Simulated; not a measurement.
# One crystal, many levels of theory: BiPO4 (P2_1/m), part 2 of 2

Wanted: a ladder of band gaps for BiPO4 (P2_1/m), from density functionals to G0W0.

Density functionals, hybrids and G0W0, plane waves, PAW. Known limits of the many-body steps: finite bands, screening cutoff and k mesh; no spin-orbit coupling in G0W0.

So far. Step 4 (r2SCAN+SOC on the 6×4×6 mesh): Over mesh and listed points the gap is 3.859 eV, from k = (0.000, 0.450, 0.500) to k = (0.000, 0.000, 0.500). The least direct gap found is 3.980 eV, at k = (0.000, 0.450, 0.500). On the 6×4×6 mesh alone the same run gives 3.866 eV, so that mesh misses an edge of r2SCAN+SOC: 3.866 − 3.859 = +0.007 eV.

In doubt: masses and optical values from hybrid runs of this build are listed as unsure (steps 8, 9), which bears on the screening that GW takes from such a start.

### Step 6. PBE0 on the 4×2×4 mesh

PBE0 mixes in a quarter of exact exchange at all distances.

This step: DFT, PBE0, plane waves, PAW; PAW set soft_1.

input.yaml

```yaml
crystal:
  lattice:
    - [4.709, 0.0, 0.0]
    - [0.0, 7.073, 0.0]
    - [-0.5294454425, 0.0, 4.8421409029]
  atoms:
    - { symbol: Bi, position: [0.1649166619, 0.75, 0.1375081822] }
    - { symbol: Bi, position: [0.8350833381, 0.25, 0.8624918178] }
    - { symbol: P, position: [0.3079813141, 0.25, 0.3742077107] }
    - { symbol: P, position: [0.6920186859, 0.75, 0.6257922893] }
    - { symbol: O, position: [0.2369304934, 0.25, 0.6770108465] }
    - { symbol: O, position: [0.7630695066, 0.75, 0.3229891535] }
    - { symbol: O, position: [0.365178234, 0.75, 0.6061505741] }
    - { symbol: O, position: [0.634821766, 0.25, 0.3938494259] }
    - { symbol: O, position: [0.1753072584, 0.4203437256, 0.2096047843] }
    - { symbol: O, position: [0.8246927416, 0.9203437256, 0.7903952157] }
    - { symbol: O, position: [0.8246927416, 0.5796562744, 0.7903952157] }
    - { symbol: O, position: [0.1753072584, 0.0796562744, 0.2096047843] }
kpoints:
  mp_grid: { grid: [4, 2, 4] }
  band_path:
    path:
      - [0.0, 0.0, 0.0]
      - [0.0, 0.5, 0.0]
      - [0.0, 0.5, 0.5]
      - [0.0, 0.0, 0.5]
      - [-0.5, 0.0, 0.5]
      - [-0.5, 0.5, 0.5]
      - [-0.5, 0.5, 0.0]
      - [-0.5, 0.0, 0.0]
      - [0.0, 0.45, 0.5]
    npoints: 1
hamiltonian:
  xc: pbe0
  pseudopotentials: { kind: paw, paw: { folder: soft_1 } }
scf:
  occupations: { method: fixed }
  n_extra_bands: 8
output:
  eigenvalues: true
```

Started as:

```
$ dft run input.yaml --threads 3 --pin off --max-ram 92160MiB --backend cuda --events-out ev --progress --plain --runs-dir out --devices 1 --max-vram 13GiB
```

Numbers of over 12 decimals in the logs are rounded to 6 here.

What it wrote:

```text
[...]
GPUs: using 1 of 1 available (devices: 1).
[...]
GPU FFT provider: cuFFT
GPU libraries: cuBLAS 13.8.2, cuFFT 12.4.0, cuSOLVER 12.3.4
Crystal: 12 atoms, lattice volume = 161.276 Å³
Basis set: ecut = 420 eV, 3135 PW (Γ)
Bands: 52, of which v1, the nominal top of the filled ones, is band 44 counted from 1 (43 counted from 0)
Symmetry: 4 space group operations
[...]
k-points: 20 of 32
[...]
Fermi energy:    5.307421 eV
[...]
--- Band table (eV; the first three rows and the last of 20) ---
  k-point 0: bands = [... 40 lower, 3.7886, 3.8426, 3.9308, 4.2796, 12.3790, 12.9163, 13.5483, 13.7446, ... 4 higher]
  k-point 1: bands = [... 40 lower, 4.0117, 4.1587, 4.2557, 4.2627, 12.1643, 12.6880, 13.1706, 13.1926, ... 4 higher]
  k-point 2: bands = [... 40 lower, 4.3278, 4.4821, 4.9037, 5.0042, 11.2778, 12.1217, 12.8452, 13.1406, ... 4 higher]
  k-point 19: bands = [... 40 lower, 4.5118, 4.5118, 4.8123, 4.8123, 12.3422, 12.3422, 12.7465, 12.7465, ... 4 higher]
[key lines of the parts left out:]
Free energy (F): -30854.022781 eV
```

The job ended after 35 s (1 × NVIDIA H100 80GB HBM3 (shared by 6 runs) with 3 threads of AMD EPYC 7R13 (Zen 3), shared host; peak memory 1.5 GiB; 49 s of CPU time).

Numbers from this step:

```
gap                     : 5.968 eV
valence top at          : k = (0.000, 0.450, 0.500)
conduction bottom at    : B
least direct gap        : 6.274 eV
exact-exchange fraction : 0.25
```

Over mesh and listed points the gap is 5.968 eV, from k = (0.000, 0.450, 0.500) to k = (0.000, 0.000, 0.500). The least direct gap found is 6.274 eV, at k = (0.000, 0.000, 0.500). On the 4×2×4 mesh alone the same run gives 5.970 eV, so that mesh misses an edge of PBE0: 5.970 − 5.968 = +0.002 eV. PBE0 against HSE06: 5.968 − 5.249 = +0.719 eV, with the same mesh, files and cutoff, and both edges at the same k points.

### Step 7. G0W0@r2SCAN, 4×2×4 mesh, 884 empty bands, screening to 180 eV, PAW set soft_1 files

G0W0 replaces the xc potential by a self-energy built once from the orbitals of the start. Levels are corrected in the window of bands that the input names, at points of the mesh.

This step: G0W0 on r2SCAN, plane waves, PAW; PAW set soft_1.

Changes to input.yaml since step 6:

```diff
@@ -20,16 +20,4 @@
   mp_grid: { grid: [4, 2, 4] }
-  band_path:
-    path:
-      - [0.0, 0.0, 0.0]
-      - [0.0, 0.5, 0.0]
-      - [0.0, 0.5, 0.5]
-      - [0.0, 0.0, 0.5]
-      - [-0.5, 0.0, 0.5]
-      - [-0.5, 0.5, 0.5]
-      - [-0.5, 0.5, 0.0]
-      - [-0.5, 0.0, 0.0]
-      - [0.0, 0.45, 0.5]
-    npoints: 1
 hamiltonian:
-  xc: pbe0
+  xc: r2scan
   pseudopotentials: { kind: paw, paw: { folder: soft_1 } }
@@ -37,4 +25,7 @@
   occupations: { method: fixed }
-  n_extra_bands: 8
-output:
-  eigenvalues: true
+gw:
+  n_empty_bands: 884
+  ecut_chi: 180.0
+  qp_bands: [v4, c4]
+  qp_kpoints: band_edges
+  screening: { model: contour_deformation }
```

What it wrote:

```text
GPUs: using 1 of 1 available (devices: 1).
[...]
GPU FFT provider: cuFFT
GPU libraries: cuBLAS 13.8.2, cuFFT 12.4.0, cuSOLVER 12.3.4
Crystal: 12 atoms, lattice volume = 161.276 Å³
Basis set: ecut = 500 eV, 4095 PW (Γ), exchange–correlation on 144×216×144 points (64 copies of the dense FFT grid, shifted against one another)
Bands: 56, of which v1, the nominal top of the filled ones, is band 44 counted from 1 (43 counted from 0)
[...]
2    48     12.4785   -10.5919    -3.9790   -15.3733  0.8244    13.2869    13.2809  root
[...]
19    45     11.7381   -10.7503    -3.6932   -15.1724  0.8310    12.4713    12.4670  root
    19    46     11.7381   -10.7503    -3.6932   -15.1724  0.8310    12.4713    12.4670  root
    19    47     12.1166   -11.2791    -3.8121   -15.8897  0.8260    12.9208    12.9152  root
    19    48     12.1166   -11.2791    -3.8121   -15.8897  0.8260    12.9208    12.9152  root
[key lines of the parts left out:]
SCF converged after 9 iterations
Free energy (F): -30897.932226 eV
Fermi energy:    6.237517 eV
```

It took 2 min on 1 × NVIDIA H100 80GB HBM3 (shared by 6 runs) with 3 threads; peak memory 4.6 GiB.

This step gave:

```yaml
bands_summed: 928
rpa_eps_infinity_on_this_mesh_eigenvalues: 3.358, 3.647, 3.770
plane_waves_in_the_screening_matrix: 883
g0w0_gap_over_the_corrected_points: 5.824 eV
k_of_the_valence_top: 0, -0.5, -0.5
k_of_the_conduction_bottom: 0, 0, -0.5
starting_gap_on_the_mesh: 4.503 eV
z_at_the_valence_top: 0.7908
z_at_the_conduction_bottom: 0.8415
least_direct_g0w0_gap_over_the_corrected_points: 6.112 eV
```

Over 15 of 20 irreducible mesh points the G0W0 gap is 5.824 eV, from k = (0.000, -0.500, -0.500) to k = (0.000, 0.000, -0.500). The r2SCAN gap of this run on the mesh is 4.503 eV. The two states that bound the G0W0 gap lie that far apart at the start, so the correction of the gap is 5.824 − 4.503 = +1.321 eV.

### Step 8. G0W0@HSE06, 4×2×4 mesh, 884 empty bands, screening to 180 eV, PAW set soft_1 files

This step: G0W0 on HSE06, plane waves, PAW; PAW set soft_1.

Changes to input.yaml since step 7:

```diff
@@ -21,3 +21,3 @@
 hamiltonian:
-  xc: r2scan
+  xc: hse06
   pseudopotentials: { kind: paw, paw: { folder: soft_1 } }
```

What it wrote:

```text
GPUs: using 1 of 1 available (devices: 1).
[...]
GPU FFT provider: cuFFT
GPU libraries: cuBLAS 13.8.2, cuFFT 12.4.0, cuSOLVER 12.3.4
Crystal: 12 atoms, lattice volume = 161.276 Å³
Basis set: ecut = 420 eV, 3135 PW (Γ)
Bands: 56, of which v1, the nominal top of the filled ones, is band 44 counted from 1 (43 counted from 0)
Symmetry: 4 space group operations
[...]
k-points: 20 of 32
[...]
2    47     12.4812   -10.4940    -3.6554   -14.7386  0.8437    13.0728    13.0705  root
     2    48     12.7694   -10.3501    -3.8557   -14.8443  0.8403    13.4110    13.4080  root
[...]
19    45     11.9791   -10.4862    -3.6182   -14.7021  0.8462    12.5792    12.5769  root
    19    46     11.9791   -10.4862    -3.6182   -14.7021  0.8462    12.5792    12.5769  root
    19    47     12.3782   -11.0584    -3.6988   -15.4100  0.8414    13.0340    13.0311  root
    19    48     12.3782   -11.0584    -3.6988   -15.4100  0.8414    13.0340    13.0311  root
[key lines of the parts left out:]
Free energy (F): -30859.111312 eV
Fermi energy:    5.682717 eV
```

Elapsed: 4.9 min, on 1 × NVIDIA H100 80GB HBM3 (shared by 6 runs) with 3 threads; peak memory 4.6 GiB.

This step gave:

| Property | Result |
| --- | --- |
| bands summed | 928 |
| RPA ε∞ on this mesh (eigenvalues) | 3.068, 3.301, 3.428 |
| plane waves in the screening matrix | 883 |
| G0W0 gap over the corrected points | 6.181 eV |
| k of the valence top | 0, -0.5, -0.5 |
| k of the conduction bottom | 0, 0, -0.5 |
| starting gap on the mesh | 5.251 eV |
| Z at the valence top | 0.8104 |
| Z at the conduction bottom | 0.8549 |
| least direct G0W0 gap over the corrected points | 6.482 eV |

Over 14 of 20 irreducible mesh points the G0W0 gap is 6.181 eV, from k = (0.000, -0.500, -0.500) to k = (0.000, 0.000, -0.500). The HSE06 gap of this run on the mesh is 5.251 eV. The two states that bound the G0W0 gap lie that far apart at the start, so the correction of the gap is 6.181 − 5.251 = +0.930 eV. G0W0@HSE06 against G0W0@r2SCAN with 928 bands: 6.181 − 5.824 = +0.357 eV. The runs also differ in plane-wave cutoff (500 eV and 420 eV), so how much of this comes from the start alone is not known.

### Step 9. G0W0@PBE0, 4×2×4 mesh, 884 empty bands, screening to 180 eV, PAW set soft_1 files

This step: G0W0 on PBE0, plane waves, PAW; PAW set soft_1.

Changes to input.yaml since step 8:

```diff
@@ -21,3 +21,3 @@
 hamiltonian:
-  xc: hse06
+  xc: pbe0
   pseudopotentials: { kind: paw, paw: { folder: soft_1 } }
```

What it wrote:

```text
GPUs: using 1 of 1 available (devices: 1).
[...]
GPU FFT provider: cuFFT
GPU libraries: cuBLAS 13.8.2, cuFFT 12.4.0, cuSOLVER 12.3.4
Crystal: 12 atoms, lattice volume = 161.276 Å³
Basis set: ecut = 420 eV, 3135 PW (Γ)
Bands: 56, of which v1, the nominal top of the filled ones, is band 44 counted from 1 (43 counted from 0)
Symmetry: 4 space group operations
[...]
k-points: 20 of 32
[...]
2    47     12.8452   -10.4653    -3.5553   -14.3435  0.8526    13.1687    13.1681  root
     2    48     13.1406   -10.3273    -3.7476   -14.4450  0.8497    13.5115    13.5107  root
[...]
19    45     12.3422   -10.4611    -3.5220   -14.3125  0.8548    12.6721    12.6715  root
    19    46     12.3422   -10.4611    -3.5220   -14.3125  0.8548    12.6721    12.6715  root
    19    47     12.7465   -11.0380    -3.5975   -15.0190  0.8505    13.1308    13.1300  root
    19    48     12.7465   -11.0380    -3.5975   -15.0190  0.8505    13.1308    13.1300  root
[key lines of the parts left out:]
Free energy (F): -30854.022781 eV
Fermi energy:    5.307409 eV
```

Run time: 5.4 min. Hardware: 1 × NVIDIA H100 80GB HBM3 (shared by 6 runs) with 3 threads; peak memory 4.6 GiB; 7.2 min of CPU time.

This step gave:

```
bands summed                                    : 928
RPA ε∞ on this mesh (eigenvalues)               : 2.932, 3.129, 3.260
plane waves in the screening matrix             : 883
G0W0 gap over the corrected points              : 6.381 eV
k of the valence top                            : 0, -0.5, -0.5
k of the conduction bottom                      : 0, 0, -0.5
starting gap on the mesh                        : 5.970 eV
Z at the valence top                            : 0.8203
Z at the conduction bottom                      : 0.8628
least direct G0W0 gap over the corrected points : 6.687 eV
```

Over 14 of 20 irreducible mesh points the G0W0 gap is 6.381 eV, from k = (0.000, -0.500, -0.500) to k = (0.000, 0.000, -0.500). The PBE0 gap of this run on the mesh is 5.970 eV. The two states that bound the G0W0 gap lie that far apart at the start, so the correction of the gap is 6.381 − 5.970 = +0.411 eV. G0W0@PBE0 against G0W0@HSE06 with 928 bands: 6.381 − 6.181 = +0.200 eV, with the same mesh, files and cutoffs, and both edges at the same k points.

### Step 10. The ladder

Each gap is the least one over the points named; times are wall times on shared hosts, not benchmarks. A G0W0 time includes the run's own self-consistent start. Runs with listed points see these and the mesh alone, so an edge that moves elsewhere is missed. Rows marked * are further runs, not shown as steps, whose inputs differ from the G0W0 step on the same start in the columns given; solver thresholds can differ too. Symmetry makes (0.000, 0.000, 0.500) and (0.000, 0.000, -0.500) one point.

```csv
level,mesh,"files, cutoff","bands summed, screening",points,gap (eV),valence top,conduction bottom,least direct gap (eV),time
LDA,6×4×6,"soft_1 PAW, 420 eV",-,mesh and listed points,3.858,"(0.000, 0.450, 0.500)","(0.000, 0.000, 0.500)",4.123,16 s
r2SCAN,6×4×6,"soft_1 PAW, 500 eV",-,mesh and path,4.503,"(0.000, 0.450, 0.500)","(0.000, 0.000, 0.500)",4.773,19 s
r2SCAN+SOC,6×4×6,"soft_1 PAW, 500 eV",-,mesh and listed points,3.859,"(0.000, 0.450, 0.500)","(0.000, 0.000, 0.500)",3.980,32 s
HSE06,4×2×4,"soft_1 PAW, 420 eV",-,mesh and listed points,5.249,"(0.000, 0.450, 0.500)","(0.000, 0.000, 0.500)",5.550,56 s
PBE0,4×2×4,"soft_1 PAW, 420 eV",-,mesh and listed points,5.968,"(0.000, 0.450, 0.500)","(0.000, 0.000, 0.500)",6.274,35 s
G0W0@r2SCAN*,4×2×4,"soft_1 PAW, 500 eV","189, 54 eV",15 of 20 irreducible mesh points,5.619,"(0.000, -0.500, -0.500)","(0.000, 0.000, -0.500)",5.936,35 s
G0W0@r2SCAN*,4×2×4,"soft_1 PAW, 500 eV","455, 108 eV",15 of 20 irreducible mesh points,5.648,"(0.000, -0.500, -0.500)","(0.000, 0.000, -0.500)",5.953,75 s
G0W0@r2SCAN,4×2×4,"soft_1 PAW, 500 eV","928, 180 eV",15 of 20 irreducible mesh points,5.824,"(0.000, -0.500, -0.500)","(0.000, 0.000, -0.500)",6.112,2 min
G0W0@r2SCAN*,2×2×2,"soft_1 PAW, 500 eV","455, 108 eV",all 8 irreducible mesh points,5.680,"(0.000, -0.500, -0.500)","(0.000, 0.000, -0.500)",5.995,20 s
G0W0@HSE06,4×2×4,"soft_1 PAW, 420 eV","928, 180 eV",14 of 20 irreducible mesh points,6.181,"(0.000, -0.500, -0.500)","(0.000, 0.000, -0.500)",6.482,4.9 min
G0W0@PBE0,4×2×4,"soft_1 PAW, 420 eV","928, 180 eV",14 of 20 irreducible mesh points,6.381,"(0.000, -0.500, -0.500)","(0.000, 0.000, -0.500)",6.687,5.4 min
```

### Step 11. What came out

* LDA, over mesh and listed points: 3.858 eV
* r2SCAN, over mesh and path: 4.503 eV
* r2SCAN+SOC, over mesh and listed points: 3.859 eV
* HSE06, over mesh and listed points: 5.249 eV
* PBE0, over mesh and listed points: 5.968 eV
* G0W0@r2SCAN (928 bands, 4×2×4), over 15 of 20 irreducible mesh points: 5.824 eV
* G0W0@HSE06, over 14 of 20 irreducible mesh points: 6.181 eV
* G0W0@PBE0, over 14 of 20 irreducible mesh points: 6.381 eV
* known limits: finite bands, screening cutoff and k mesh; no spin-orbit coupling in G0W0

What this shows: The rows run from 3.858 eV (LDA) to 6.381 eV (G0W0@PBE0). They differ in mesh, plane-wave cutoff, bands and screening cutoff of G0W0 and the points over which the gap was sought as well as in level, so only pairs that share these are like for like. r2SCAN+SOC against r2SCAN: 3.859 − 4.503 = −0.644 eV, with the same mesh, set of files (read in its fully relativistic form for the spin-orbit run) and cutoff, and both edges at the same k points. The spin-orbit run sees mesh and listed points alone, so its gap is an upper bound: the coupling can move an edge off these points, and the change over the zone, its sign included where it is small, is not known. PBE0 against HSE06: 5.968 − 5.249 = +0.719 eV, with the same mesh, files and cutoff, and both edges at the same k points. G0W0@PBE0 against G0W0@HSE06 with 928 bands: 6.381 − 6.181 = +0.200 eV, with the same mesh, files and cutoffs, and both edges at the same k points. G0W0@r2SCAN (928 bands, 4×2×4) moves the gap of its own start on the mesh by 5.824 − 4.503 = +1.321 eV, between the same two levels. Over mesh and path, r2SCAN puts the valence top at k = (0.000, 0.450, 0.500), which is no corrected point. The start's gap on the mesh of the G0W0 run, 4.503 eV, is no wider than the 4.503 eV found there (the runs differ in mesh (6×4×6 and 4×2×4)), so it is not shown that this mesh misses an edge. Levels at other points were not corrected, so a lower G0W0 gap elsewhere in the zone is not ruled out. G0W0@HSE06 moves the gap of its own start on the mesh by 6.181 − 5.251 = +0.930 eV, between the same two levels. Over mesh and listed points, HSE06 puts the valence top at k = (0.000, 0.450, 0.500), where no G0W0 correction was computed. The G0W0 gap over the whole zone is therefore not known from this run; at its settings it can only be equal to or under the 6.181 eV found, and no correction is carried over from another point. For the start itself the gap is 5.249 eV over mesh and listed points and 5.251 eV on the mesh of the G0W0 run. G0W0@PBE0 moves the gap of its own start on the mesh by 6.381 − 5.970 = +0.411 eV, between the same two levels. Over mesh and listed points, PBE0 puts the valence top at k = (0.000, 0.450, 0.500), where no G0W0 correction was computed. The G0W0 gap over the whole zone is therefore not known from this run; at its settings it can only be equal to or under the 6.381 eV found, and no correction is carried over from another point. For the start itself the gap is 5.968 eV over mesh and listed points and 5.970 eV on the mesh of the G0W0 run. What spin-orbit coupling does to the G0W0 levels was not computed, so no sum with the G0W0 gap is formed. For G0W0@r2SCAN: from 189 bands and 54 eV to 928 bands and 180 eV the gap moves by 5.824 − 5.619 = +0.205 eV (rung by rung 5.619, 5.648, 5.824 eV); bands and screening cutoff rise together, so their parts are not told apart. A line in one over the bands through the two highest rungs gives 5.824 + (5.824 − 5.648) × 455 / (928 − 455) = 5.993 eV, and through the pair below 5.648 + (5.648 − 5.619) × 189 / (455 − 189) = 5.669 eV. The two differ by 0.324 eV, not under the 0.030 eV asked, so the law does not hold well over these rungs and the limit is not known. The other G0W0 rows are shown at one basis each (928 bands), so their distance from the limit is not known here. With the 2×2×2 mesh in place of the 4×2×4 mesh and all else as in the G0W0@r2SCAN row with 455 bands, the gap differs by 5.680 − 5.648 = +0.032 eV, and that of the start by 4.497 − 4.503 = −0.006 eV. The G0W0 runs are scalar-relativistic. G0W0@r2SCAN runs of this series with other atomic data on the same mesh, not shown as steps, give 5.890 eV (hard PAW, 1050 eV, 1362 bands, screening to 234 eV); where bands and cutoffs differ too, the part of the files is not isolated.

[Paths, hosts, dates, memory and timing lines, banners, echoed tables and standing remarks are left out of the program output.]

[Logs are printed without paths, hosts, clocks, repeated set-up lines and the standing remarks that a program may print on its own settings, such as how far it seeks lower states.]

[Runs of the session that timed out or met a known fault of the program may be left out.]

[Cells called generated may have been cut or substituted from an entry of the Crystallography Open Database or the Materials Project.]

[Hosts, paths, dates, database ids (printed as entryN), source tags and the programs' standing remarks are cut or masked in the printed files.]

[Where an RPA ε∞ is given, it is that of the G0W0 mesh and is not shown converged in it. Names of k-points follow the symmetry that the program found, which can be lower than the space group named. Band edges on a path are those of the sampled points; other points can move an edge, and change direct to indirect where valleys lie close.]

[Hybrid gaps are those of their k-mesh and are not shown converged in it.]
